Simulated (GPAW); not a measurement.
# Monolayer GeS: surface electronic structure, part 3 of 3

Wanted: the bands by layer, the work function or ionisation potential, and valence spectra of monolayer GeS.

GPAW 26.7.0; DFT, PBEsol, PAW datasets of GPAW, plane waves, scalar-relativistic.

So far, gap on the k-mesh (eV): step 2 (relaxing the atoms) 1.55.

### Step 3. Layer-resolved bands, DOS and potential (continued)

Peaks of A(k,E) at the labelled points: for each region the eleven nearest the zero at most, each over 6 % of that point's highest, and the highest may be left out; weight and spread sum the levels within three half widths or 0.3 eV, so near peaks share levels. Peaks of the spectral function, the first 40 of 72 rows:

| point | weight on | E (eV) | A (1/eV) | weight near the peak | rms spread of levels (eV) |
| --- | --- | --- | --- | --- | --- |
| X | total | -3.25 | 3.367 | 2 | 0 |
| X | total | -2.37 | 3.416 | 2 | 0 |
| X | total | -0.97 | 3.302 | 2 | 0 |
| X | total | 1.73 | 3.448 | 2 | 0 |
| X | total | 2.49 | 3.483 | 2 | 0 |
| X | total | 3.77 | 3.292 | 2 | 0 |
| X | top | -3.25 | 0.67 | 0.395 | 0 |
| X | top | -2.37 | 0.724 | 0.422 | 0 |
| X | top | -0.97 | 0.877 | 0.535 | 0 |
| X | top | 1.73 | 0.837 | 0.487 | 0 |
| X | top | 2.49 | 0.799 | 0.454 | 0 |
| X | top | 3.77 | 0.948 | 0.58 | 0 |
| X | middle | -3.25 | 1.081 | 0.65 | 0 |
| X | middle | -2.37 | 0.916 | 0.534 | 0 |
| X | middle | -0.97 | 0.712 | 0.428 | 0 |
| X | middle | 1.73 | 0.559 | 0.319 | 0 |
| X | middle | 2.49 | 0.63 | 0.363 | 0 |
| X | middle | 3.77 | 0.62 | 0.377 | 0 |
| Γ | total | -5.03 | 1.763 | 1 | 0 |
| Γ | total | -4.23 | 2.031 | 2 | 0.224 |
| Γ | total | -3.79 | 2.059 | 2 | 0.224 |
| Γ | total | -3.09 | 1.86 | 1 | 0 |
| Γ | total | -1.73 | 2.763 | 2 | 0.089 |
| Γ | total | -0.19 | 1.7 | 1 | 0 |
| Γ | total | 1.75 | 1.719 | 1 | 0 |
| Γ | total | 2.83 | 1.806 | 1 | 0 |
| Γ | total | 3.67 | 1.923 | 1 | 0 |
| Γ | top | -5.03 | 0.455 | 0.259 | 0 |
| Γ | top | -4.23 | 0.561 | 0.47 | 0.216 |
| Γ | top | -3.81 | 0.392 | 0.47 | 0.216 |
| Γ | top | -3.09 | 0.306 | 0.155 | 0 |
| Γ | top | -1.75 | 0.635 | 0.457 | 0.088 |
| Γ | top | -0.19 | 0.558 | 0.335 | 0 |
| Γ | top | 1.75 | 0.539 | 0.321 | 0 |
| Γ | top | 2.83 | 0.325 | 0.17 | 0 |
| Γ | top | 3.67 | 0.424 | 0.22 | 0 |
| Γ | middle | -5.03 | 0.387 | 0.219 | 0 |
| Γ | middle | -4.21 | 0.445 | 0.502 | 0.221 |
| Γ | middle | -3.79 | 0.573 | 0.502 | 0.221 |
| Γ | middle | -3.09 | 0.484 | 0.266 | 0 |

From the valence-band maximum. Table of planar mean, electrostatic potential by z:

```
z (Å)  planar mean, electrostatic potential (eV)
  0.0                                       4.86
  0.5                                       4.86
  1.0                                       4.86
  1.5                                       4.86
  2.0                                       4.86
  2.5                                       4.86
  3.0                                       4.86
  3.5                                       4.86
  4.0                                       4.86
  4.5                                       4.85
  5.0                                       4.84
  5.5                                       4.77
  6.0                                       4.48
  6.5                                       3.14
  7.0                                      -2.43
  7.5                                      -17.0
  8.0                                      -12.9
  8.5                                     -0.498
  9.0                                       1.09
  9.5                                      -6.94
 10.0                                      -20.2
 10.5                                      -6.86
 11.0                                       1.91
 11.5                                       4.19
 12.0                                       4.71
 12.5                                       4.82
 13.0                                       4.85
 13.5                                       4.86
 14.0                                       4.86
 14.5                                       4.86
 15.0                                       4.86
 15.5                                       4.86
 16.0                                       4.86
 16.5                                       4.86
 17.0                                       4.86
 17.5                                       4.86
```

The DOS has structure finer than the step of the table below, so its rows give means over 0.5 eV, whole bins alone (the curve runs from -15.5 to 4.96 eV). Peaks (eV: height): -12.44: 4.71, -7.94: 4.52, -3.84: 4.29, -2.64: 4.81, 2.76: 4.46, 3.56: 4.72, 4.66: 5.24.

DOS against E, zero at the valence-band maximum; means over each step:

```
E (eV)  DOS (states/eV/cell)
 -15.0                     0
 -14.5                 0.109
 -14.0                 0.966
 -13.5                  1.20
 -13.0                  1.68
 -12.5                  3.71
 -12.0                 0.339
 -11.5                     0
 -11.0                     0
 -10.5                     0
 -10.0                     0
  -9.5                     0
  -9.0                     0
  -8.5                 0.361
  -8.0                  3.52
  -7.5                  1.65
  -7.0                  1.21
  -6.5                 0.338
  -6.0                 0.622
  -5.5                 0.164
  -5.0                 0.855
  -4.5                  1.67
  -4.0                  2.62
  -3.5                  3.27
  -3.0                  2.09
  -2.5                  3.45
  -2.0                  2.02
  -1.5                  2.12
  -1.0                  2.73
  -0.5                  2.83
   0.0                 0.477
   0.5               0.00114
   1.0               0.00479
   1.5                 0.352
   2.0                  1.96
   2.5                  3.42
   3.0                  2.60
   3.5                  4.16
   4.0                  2.97
   4.5                  3.45
```

Electrostatic potential energy averaged over the atom's compensation charge by atom:

| atom | electrostatic potential energy averaged over the atom's compensation charge (eV) |
| --- | --- |
| Ge1 | -116 |
| S2 | -189 |
| S3 | -189 |
| Ge4 | -116 |

States with weight above 0.08 nearest the zero at X of the zone, within the window kept, -7.3 to 3.8 eV (levels that the program groups as degenerate share a row):

```
E (eV)  weight, total  weight, top  weight, middle
 -3.26           2.00         0.40            0.65
 -2.37           2.00         0.42            0.53
 -0.98           2.00         0.54            0.43
  1.73           2.00         0.49            0.32
  2.49           2.00         0.45            0.36
  3.78           2.00         0.58            0.38
```

States with weight above 0.08 nearest the zero at Γ of the zone, within the window kept, -7.3 to 3.8 eV (levels that the program groups as degenerate share a row):

```
E (eV)  weight, total  weight, top  weight, middle
 -5.04           1.00         0.26            0.22
 -4.24           1.00         0.30            0.21
 -3.79           1.00         0.17            0.30
 -3.09           1.00         0.15            0.27
 -1.81           1.00         0.25            0.12
 -1.63           1.00         0.20            0.13
 -0.20           1.00         0.34            0.22
  1.75           1.00         0.32            0.18
  2.82           1.00         0.17            0.29
  3.65           1.00         0.22            0.20
```

States with weight above 0.08 nearest the zero at Y of the zone, within the window kept, -7.3 to 3.8 eV (levels that the program groups as degenerate share a row):

| E (eV) | weight, total | weight, top | weight, middle |
| --- | --- | --- | --- |
| -2.73 | 2.00 | 0.59 | 0.62 |
| -2.08 | 2.00 | 0.34 | 0.44 |
| -0.31 | 2.00 | 0.41 | 0.52 |
| 2.25 | 2.00 | 0.51 | 0.28 |
| 3.48 | 2.00 | 0.45 | 0.36 |
| 3.64 | 2.00 | 0.58 | 0.37 |

States with weight above 0.08 nearest the zero at S of the zone, within the window kept, -7.3 to 3.8 eV (levels that the program groups as degenerate share a row):

```csv
E (eV),"weight, total","weight, top","weight, middle"
-4.70,2.00,0.39,0.52
-3.84,2.00,0.46,0.38
-1.42,2.00,0.66,0.41
3.59,2.00,0.57,0.52
```

The largest force component on a free atom is 0.025 eV/Å, so the atoms are at rest for these settings too.

### Step 4. What came out

| Item | Value |
| --- | --- |
| ionisation potential | 4.86 eV |
| electron affinity (Kohn–Sham) | 3.53 eV |

The valence top of monolayer GeS lies 4.86 eV below the vacuum and the lowest empty level 3.53 eV. The gap on the path is indirect, from a point between Γ and Y to a point between X and Γ. The in-plane lattice is the parent's, not this functional's own, and band edges are sensitive to such strain. Where the k-mesh misses a band edge that the path finds, ionisation potential and affinity are moved to the path's edges (step: bands). The affinity uses the Kohn–Sham gap, which is too small, so the true affinity is lower and the true ionisation potential usually higher.

Wall times of the underlying runs (GPAW, PBEsol, GeS, 4 atoms, cutoff 420 eV), all on 4 MPI ranks of Arm Neoverse V2, shared host:

| run | k-mesh | wall time |
| --- | --- | --- |
| relaxation | 6×6×1 | 73 s |
| SCF and bands | 8×6×1 | 31 s |

[Logs are printed without paths, hosts, clocks, repeated set-up lines and the standing remarks that a program may print on its own settings, such as how far it seeks lower states.]

[Hosts, paths, dates, database ids (printed as entryN), source tags and the programs' standing remarks are cut or masked in the printed files.]

[Maps of the electrostatic potential energy from the unnamed code leave out the sawtooth potential of an applied field or a dipole correction, so their vacuum need not be flat; work functions include it.]
